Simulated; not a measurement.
# Angle-resolved view of the (111) face of fcc Ag (6-atom slab), part 2 of 2

Wanted: the bands by layer, the work function or ionisation potential, and valence spectra of the (111) face of fcc Ag (6-atom slab). Spin–orbit coupling is left out of the bands unless a step names it.

From the literature, measured:
- Work function, clean surface: 4.62 eV (UPS secondary electron cut-off; sputtered and annealed single-crystal surface; 295 K). “Impact of fluorination on interface energetics and growth of pentacene on Ag(111)”, 2020, pmc:7492695.
- Core-level shift, Ag 3d5/2 surface core-level shift magnitude, toward lower binding energy than bulk: 100 meV (core-level photoemission, earlier experiment; clean Ag(111); Literature estimate (Andersen et al.); surface component hard to discern from bulk; this paper's own fit gives 150 meV.). Quoted in “Atomic Undercoordination in Ag Islands on Ru(0001) Grown via Size-Selected Cluster Deposition: An Experimental and Theoretical High-Resolution Core-Level Photoemission Study”, 2021, pmc:8279646.
- Work function, clean Ag(111): 4.72 eV (photoelectric measurement; bulk Ag crystal face, literature value; Literature value quoted for comparison with 3D Ag islands). Quoted in “Spatial inhomogeneity and temporal dynamics of a 2D electron gas in interaction with a 2D adatom gas”, 2017, pmc:5587567.

DFT, PBEsol, plane-wave PAW, default files, scalar-relativistic.

So far, work function, upper face (eV): step 2 (relaxation) 4.54.

## 3. Layer-resolved bands, DOS and potential (continued)

A(k,E), total over k along the path and E. Zero: Fermi level.

Ten even steps from '_' (0.0 eV⁻¹) to '@' (16.4 eV⁻¹), each cell a mean:
```
--____________________________________________________....::
..____________________________________________________......
____________________________________________________......__
__..________________________________________..__........____
____..________________________________________::::....______
______________________________________________......________
______________________________________________....__________
______..______________________________________..____________
________..__________________________________..______________
________..________________________________..________________
__________..____________________________....________________
__________....__________....____..____....__________________
--========----::::::----------::::::----++##%%%%%%**++====--
----------==++**====++++++++++======**%%##++======++++======
==++++++++====******++++++++++****####==--------------==++++
**++++++++++++**%%@@@@%%####@@@@@@%%**++==--::::----====++**
======++++++++++****##%%%%%%##**++==--------======----======
####************--..__________..--====--::::::..::--==++**##
::::--------::::::--::......::------==++++++======++++==::::
______________........::::::..............::------..________
__________________......__........__________________________
____________________..........______________________________
```
Columns: k along the path (Å⁻¹) from 0 to 3.43; rows upwards: E (eV) from -7.7 to 3.7.

A(k,E), top over k along the path and E. Zero: Fermi level.

Ten even steps from '0' (0.01 eV⁻¹) to '9' (5.49 eV⁻¹), each cell a mean:
```
200000000000000000000000000112
010000000000000000000000000121
000000000000000000000000001110
010000000000000000000110121100
001000000000000000000002211000
000000001010000010000001110000
000000000101110100000001100000
000100000001011000000000000000
000010000000000000000010000000
000010000000000000000100000000
000001000000000000001100000000
000001100000100010011001000000
333433322233443223335788865433
444444665555555544687544456544
445544467655555578743333333554
765566667998889998654322334457
444455555667776654333333333344
666666663100000134433221234566
222222222332222322345555555322
000000011112221111111222210000
000000000111111100000000000000
000000000000100000000000000000
```
Columns: k along the path (Å⁻¹) from 0 to 3.43; rows upwards: E (eV) from -7.7 to 3.7.

A(k,E), middle over k along the path and E. Zero: Fermi level.

Ten even steps from '0' (0.0 eV⁻¹) to '9' (5.8 eV⁻¹), each cell a mean:
```
300000000000000000000000000002
100000000000000000000000000012
000000000000000000000000000120
000000000000000000000000011200
000000000000000000000001111000
000000000000000000000001111000
000000000000000000000000110000
000100000000000000000001100000
000000000000000000000010000000
000000000000000000000100000000
000010000000001000000100000000
000001100000100000001000000000
444443322122222212234688865444
222223553345454333587432234332
555555456655655656643333333455
334444457876567998653322234443
444455555689998654333444432344
666556663100000133322211124566
334444323311001333455443445433
000000011123332111112344321000
000000001100000110000000000000
000000000011111000000000000000
```
Columns: k along the path (Å⁻¹) from 0 to 3.43; rows upwards: E (eV) from -7.7 to 3.7.

Peaks of A(k,E) at the labelled points: for each region the eleven nearest the zero at most, each over 6 % of that point's highest, and the highest may be left out; weight and spread sum the levels within three half widths or 0.3 eV, so near peaks share levels. Peaks of the spectral function, the first 40 of 91 rows:

```csv
point,weight on,E (eV),A (1/eV),weight near the peak,rms spread of levels (eV)
K,total,-5.7,13.91,6,0.104
K,total,-5.5,14.48,9,0.195
K,total,-5.22,15.24,8,0.172
K,total,-5.08,11.88,5,0.077
K,total,-4.62,14.36,4,0.053
K,total,-4.22,17.04,5,0.114
K,total,-3.74,14.36,5,0.08
K,total,-3.6,11.36,5,0.08
K,total,-3.12,11.73,6,0.092
K,total,-2.94,14.81,6,0.092
K,total,3.26,12.16,3,0.001
K,top,-5.7,3.498,1.83,0.101
K,top,-5.5,5.19,2.667,0.181
K,top,-5.22,4.605,2.848,0.183
K,top,-5.08,4.545,1.705,0.08
K,top,-4.62,3.761,0.988,0.053
K,top,-4.22,8.043,2.221,0.091
K,top,-3.72,3.354,1.482,0.075
K,top,-3.58,4.501,1.482,0.075
K,top,-3.12,4.545,2.029,0.094
K,top,-2.96,4.309,2.029,0.094
K,top,3.26,2.776,0.67,0.001
K,middle,-5.7,6.911,2.339,0.098
K,middle,-5.5,4.101,3.664,0.214
K,middle,-5.22,6.033,2.304,0.145
K,middle,-4.62,6.833,2.024,0.053
K,middle,-3.76,7.708,2.036,0.04
K,middle,-2.94,6.273,1.941,0.075
K,middle,3.26,6.599,1.658,0.001
Γ,total,-6.38,6.15,4,0.156
Γ,total,-6.16,7.48,3,0.108
Γ,total,-4.72,31.33,11,0.07
Γ,total,-4.4,19.77,9,0.114
Γ,total,-3.68,21.25,7,0.073
Γ,total,-3.3,10.55,6,0.218
Γ,total,-3,11.04,6,0.18
Γ,total,-2.86,10.56,4,0.074
Γ,total,-2.28,4.425,1,0
Γ,total,-0.44,4.102,1,0
Γ,total,0.2,4.058,1,0
```

The DOS has structure finer than the step of the table below, so its rows give means over 0.5 eV, whole bins alone (the curve runs from -9.53 to 5.67 eV). Peaks (eV: height): total -5.83: 17.3, -4.53: 22.4, -2.92: 22.3, 4.78: 3.48; Ag 4d -5.72: 15.2, -4.53: 21.6, -2.92: 21.8; Ag 5s -5.92: 2.26, -1.43: 1.20, -0.33: 1.42, 0.68: 1.79; Ag 5p* 2.17: 1.44, 3.08: 1.51, 3.77: 1.09, 4.78: 2.25.

* holds the states left over by the projection beside any projected weight of its own. The DOS by E, zero at the Fermi level; means over each step; values in states/eV/cell:

```csv
E (eV),total,Ag 4d,Ag 5s,Ag 5p*
-8.5,0,0,0,0
-8.0,0.0193,3.0e-5,0.0192,9.6e-5
-7.5,0.257,0.00204,0.253,0.00182
-7.0,0.580,0.0226,0.551,0.00646
-6.5,2.42,1.41,0.998,0.0159
-6.0,13.4,11.3,2.04,0.0674
-5.5,14.5,13.3,1.08,0.114
-5.0,14.3,13.6,0.519,0.119
-4.5,20.4,19.6,0.588,0.157
-4.0,17.2,16.5,0.607,0.163
-3.5,18.0,17.4,0.459,0.110
-3.0,19.4,18.9,0.442,0.0600
-2.5,4.67,4.17,0.467,0.0288
-2.0,1.44,0.661,0.724,0.0558
-1.5,1.49,0.518,0.875,0.0961
-1.0,1.31,0.369,0.819,0.127
-0.5,1.62,0.349,1.01,0.269
0.0,1.60,0.274,0.950,0.375
0.5,1.92,0.242,1.05,0.629
1.0,1.68,0.186,0.849,0.644
1.5,1.74,0.137,0.758,0.844
2.0,2.08,0.141,0.803,1.14
2.5,1.27,0.0732,0.445,0.752
3.0,1.77,0.0776,0.517,1.17
3.5,1.08,0.0400,0.272,0.767
4.0,1.70,0.0876,0.667,0.945
4.5,2.37,0.0863,0.828,1.46
5.0,2.76,0.0752,0.953,1.73
```

This run's widths, added to any smearing of the DOS itself: Gaussian 0.3 eV, Lorentzian 0.1 eV. Table of intensity by binding energy, zero at the Fermi level; values in % of the maximum within 13 eV:

```csv
binding energy (eV),21.2 eV,60 eV,1486.7 eV,8047.8 eV
-1.0,0.218,0.218,0.226,0.297
-0.5,0.305,0.303,0.326,0.514
0.0,1.32,1.29,1.70,5.10
0.5,2.28,2.21,2.92,8.45
1.0,2.61,2.58,3.15,7.80
1.5,3.71,3.62,4.28,9.10
2.0,5.46,5.43,5.93,9.85
2.5,23.7,23.6,24.0,25.8
3.0,93.4,93.9,93.2,92.5
3.5,89.9,92.3,89.3,88.8
4.0,85.8,87.7,85.4,85.8
4.5,99.4,99.3,99.4,99.5
5.0,70.6,69.1,71.0,71.8
5.5,67.2,66.0,67.8,71.6
6.0,55.7,51.4,57.6,66.7
6.5,9.42,8.54,10.2,15.4
7.0,1.50,1.45,1.87,4.92
7.5,0.748,0.731,0.925,2.40
8.0,0.478,0.466,0.506,0.721
8.5,0.343,0.335,0.351,0.406
9.0,0.261,0.255,0.266,0.299
9.5,0.206,0.202,0.209,0.232
```

Maxima picked by a test of local sharpness, so broad peaks and shoulders can be missing; peaks within 0.45 eV of a curve's cut are left out. Valence peaks, by row:

```csv
photon energy (eV),binding energy (eV),height (% of the maximum within 13 eV),main shell,its share (%)
21.2,5.7,70.29,Ag 4d,99.9
21.2,4.5,100,Ag 4d,99.95
21.2,3,94.12,Ag 4d,99.97
60,5.7,67.65,Ag 4d,99.83
60,4.45,100,Ag 4d,99.95
60,3.05,94.94,Ag 4d,99.96
1487,5.7,71.59,Ag 4d,98.47
1487,4.5,100,Ag 4d,99.57
1487,3,93.92,Ag 4d,99.66
1487,1.4,4.438,Ag 4d,84.61
8048,5.75,78.84,Ag 4d,86.48
8048,4.5,100,Ag 4d,96.15
8048,3.6,89.03,Ag 4d,96.44
8048,3,93.22,Ag 4d,96.94
8048,1.35,9.802,Ag 5s,62.42
8048,0.35,9.799,Ag 5s,73.07
```

From the Fermi level. Table of planar mean, electrostatic potential by z:

z (Å), planar mean, electrostatic potential (eV) and a bar from the least value:
```
      0.0        4.6 ##############################
      0.5        4.6 ##############################
      1.0        4.6 ##############################
      1.5        4.6 ##############################
      2.0        4.6 ##############################
      2.5        4.6 ##############################
      3.0        4.6 ##############################
      3.5        4.6 ##############################
      4.0        4.5 ##############################
      4.5        4.4 ##############################
      5.0        3.9 #############################
      5.5        2.1 ##########################
      6.0       -5.4 ############
      6.5      -12.1 #
      7.0       -9.4 #####
      7.5       -1.2 ####################
      8.0       -0.8 #####################
      8.5       -9.1 ######
      9.0      -12.4 
      9.5       -6.3 ###########
     10.0        0.5 #######################
     10.5       -3.8 ###############
     11.0      -11.5 ##
     11.5      -10.8 ###
     12.0       -2.6 #################
     12.5        0.7 #######################
     13.0       -6.3 ###########
     13.5      -12.4 
     14.0       -8.9 ######
     14.5       -0.7 #####################
     15.0       -1.3 ####################
     15.5       -9.6 #####
     16.0      -12.2 
     16.5       -5.6 ############
     17.0        0.5 #######################
     17.5       -4.4 ##############
     18.0      -11.7 #
     18.5      -10.2 ####
     19.0       -1.6 ###################
     19.5        3.1 ###########################
     20.0        4.2 #############################
     20.5        4.5 ##############################
     21.0        4.6 ##############################
     21.5        4.6 ##############################
     22.0        4.6 ##############################
     22.5        4.6 ##############################
     23.0        4.6 ##############################
     23.5        4.6 ##############################
     24.0        4.6 ##############################
     24.5        4.6 ##############################
```

Shapes are the site's partial DOS without matrix elements, which overweights lines from ligand s bands. Intensity, Ag L-beta2 against emission energy less the core level's binding energy, zero at the Fermi level; read off at these points:

```csv
emission energy less the core level's binding energy (eV),"intensity, Ag L-beta2 (% of the unpolarised maximum)"
-9.500,8.52
-9.250,9.46
-9.000,10.6
-8.750,11.9
-8.500,13.4
-8.250,15.3
-8.000,17.6
-7.750,20.4
-7.500,24.0
-7.250,28.3
-7.000,33.7
-6.750,40.2
-6.500,47.8
-6.250,56.1
-6.000,64.6
-5.750,72.7
-5.500,80.0
-5.250,86.3
-5.000,91.6
-4.750,95.8
-4.500,98.6
-4.250,99.9
-4.125,100.0
-4.000,99.6
-3.750,97.6
-3.500,94.0
-3.250,88.5
-3.000,81.2
-2.750,72.4
-2.500,62.9
-2.250,53.6
-2.000,45.3
-1.750,38.2
-1.500,32.3
-1.250,27.6
-1.000,23.7
-0.750,20.5
-0.500,17.9
-0.250,15.7
0.000,13.8
0.250,12.2
0.500,10.8
0.750,9.68
1.000,8.70
1.250,7.85
```

Shapes are the site's partial DOS without matrix elements, which overweights lines from ligand s bands. Emission peaks, by row:

```csv
line,energy (eV),height (%)
Ag L-beta2,-4.15,100
```

The spectra weight each projected shell by its atomic cross section (Dirac–Hartree–Slater) and angular factor, for unpolarised light with the analyser at 54.7° from the beam. Broadening, on top of any smearing of the DOS itself: a Gaussian of 0.3 eV and a Lorentzian of 0.1 eV plus 0 times the binding energy (full widths), Fermi edge at 300 K. Each atom is damped by exp[−depth/(λ cos θ)], θ = 0° from the normal, λ from the universal curve. Curves are cut 10 eV under the photon energy, above any shell that the free atom's threshold puts out of reach, or at the lower edge of the window: 9.6 eV at 21.2 eV, 9.6 eV at 60 eV, 9.6 eV at 1486.7 eV and 9.6 eV at 8047.8 eV. A star in tables and legends marks shells that hold the states left over by the projection (1.1 % of the filled ones), a stand-in for orbitals that the files don't project on. Dipole terms alone, which is rough above 3 keV; no background, satellites or final-state effects.

How the area divides among the shells (%):

```csv
shell,21.2 eV,60 eV,1486.7 eV,8047.8 eV
Ag 5s,0.1,0.1,1.3,11.2
Ag 4d,99.9,99.9,98.6,88.5
```

Cross sections used, in Mb an electron:

```csv
shell,21.2 eV,60 eV,1486.7 eV,8047.8 eV
Ag 5s,0.011,0.021,2.7e-4,1.0e-5
Ag 4d,1.9,1.5,0.0021,8.3e-6
```

Regions along c: top from 14.7 to 22.2 Å, middle from 10.1 to 14.7 Å.

States with weight above 0.08 nearest the zero at K of the zone, within the window kept, -7.7 to 4.0 eV (levels that the program groups as degenerate share a row):

```csv
E (eV),"weight, total","weight, top","weight, middle"
-3.76,1.00,0.02,0.96
-3.74,2.00,0.52,0.96
-3.58,2.00,0.94,0.12
-3.14,2.00,0.84,0.33
-3.02,1.00,0.42,0.16
-2.94,2.00,0.38,1.24
-2.91,1.00,0.39,0.22
3.27,1.00,0.19,0.63
3.27,2.00,0.48,1.03
3.71,2.00,0.83,0.34
```

States with weight above 0.08 nearest the zero at Γ of the zone, within the window kept, -7.7 to 4.0 eV (levels that the program groups as degenerate share a row):

```csv
E (eV),"weight, total","weight, top","weight, middle"
-3.75,1.00,0.35,0.30
-3.68,2.00,0.81,0.39
-3.68,2.00,0.30,1.39
-3.54,2.00,0.77,0.46
-3.29,2.00,0.60,0.80
-3.01,2.00,0.93,0.14
-2.86,2.00,0.60,0.81
-2.27,1.00,0.33,0.35
-0.45,1.00,0.45,0.11
0.19,1.00,0.40,0.20
```

States with weight above 0.08 nearest the zero at M of the zone, within the window kept, -7.7 to 4.0 eV (levels that the program groups as degenerate share a row):

```csv
E (eV),"weight, total","weight, top","weight, middle"
-2.76,1.00,0.28,0.43
-2.70,1.00,0.20,0.60
-2.61,1.00,0.50,0.01
-2.59,1.00,0.46,0.08
-0.18,1.00,0.27,0.47
0.42,1.00,0.36,0.28
0.95,1.00,0.31,0.38
1.27,1.00,0.28,0.44
1.52,1.00,0.43,0.14
1.61,1.00,0.36,0.28
```

The largest force component on a free atom is 0.029 eV/Å, so the atoms are at rest for these settings too. The work function differs by 0.04 eV from that of the relaxation's coarser mesh, a measure of the mesh error. At the Fermi level the DOS is 1.65 states/eV a cell.

## 4. What came out

* work function: 4.59 eV
* states held at the top: -2.61 eV at M (50 % on each face)
* Ag 4d centre of the filled part above −10 eV, from the plotted curve, layer 1: -4.08 eV
* Ag 4d centre of the filled part above −10 eV, from the plotted curve, layer 3: -4.32 eV
* Ag 4d centre of the filled part above −10 eV, from the plotted curve, middle: -4.32 eV

The Fermi level of the (111) face of fcc Ag (6-atom slab) lies 4.59 eV below the vacuum. 1 level of weight over 0.3 between −3.0 and 3.0 eV at the labelled points keeps to the outer layers (over 36 % in the top region, under 6 % in the middle), as surface states do (in so thin a slab a quantum-well level with a node in the middle can look the same); it lies at -2.61 eV (M). At 21.2 eV the valence spectrum has its highest listed peaks within 9.15 eV at 3.0 eV (Ag 4d), 4.5 eV (Ag 4d) and 5.7 eV (Ag 4d). At 1486.7 eV the valence spectrum has its highest listed peaks within 9.15 eV at 3.0 eV (Ag 4d), 4.5 eV (Ag 4d) and 5.7 eV (Ag 4d). The shell named is the one with most of the intensity, cross sections included, not always the one with most states there. In the main run, from 1486.7 eV towards hard X-rays the Ag 5s share grows by 10 points, as its cross section falls more slowly with photon energy than those of the shells it gains on. Against experiment, the work function is 4.59 eV here and 4.62 eV measured (“Impact of fluorination on interface energetics and growth of pentacene on Ag(111)”, 2020, pmc:7492695), alike to 0.05 eV. Papers on this face give 4.48 to 4.72 eV, so a single measurement carries that much doubt. Small or evenly spaced maxima in the DOS and spectra can be ripples of the k-mesh or the slab's few quantum-well levels. Spin–orbit coupling is left out, which matters for the heavy atoms here. The slab's own atoms span 11.6 Å, so bulk bands appear as a few quantum-well levels, and states of the two faces can mix.

Measured cost of the runs behind these results (PBEsol, Ag, 6 atoms, cutoff 420 eV), all on 4 threads of Arm Neoverse V1, shared host:

| run | k-mesh | wall time |
| --- | --- | --- |
| relaxation of atoms | 12×12×1 | 10 s |
| SCF, states at listed k-points, fields at the nuclei and DOS | 18×18×1 | 14 s |

[Logs are printed without paths, hosts, clocks, repeated set-up lines and the standing remarks that a program may print on its own settings, such as how far it seeks lower states.]

[Hosts, paths, dates, database ids (printed as entryN), source tags and the programs' standing remarks are cut or masked in the printed files.]

[Maps of the electrostatic potential energy from the program leave out the sawtooth potential of an applied field or a dipole correction, so their vacuum need not be flat; work functions include it.]
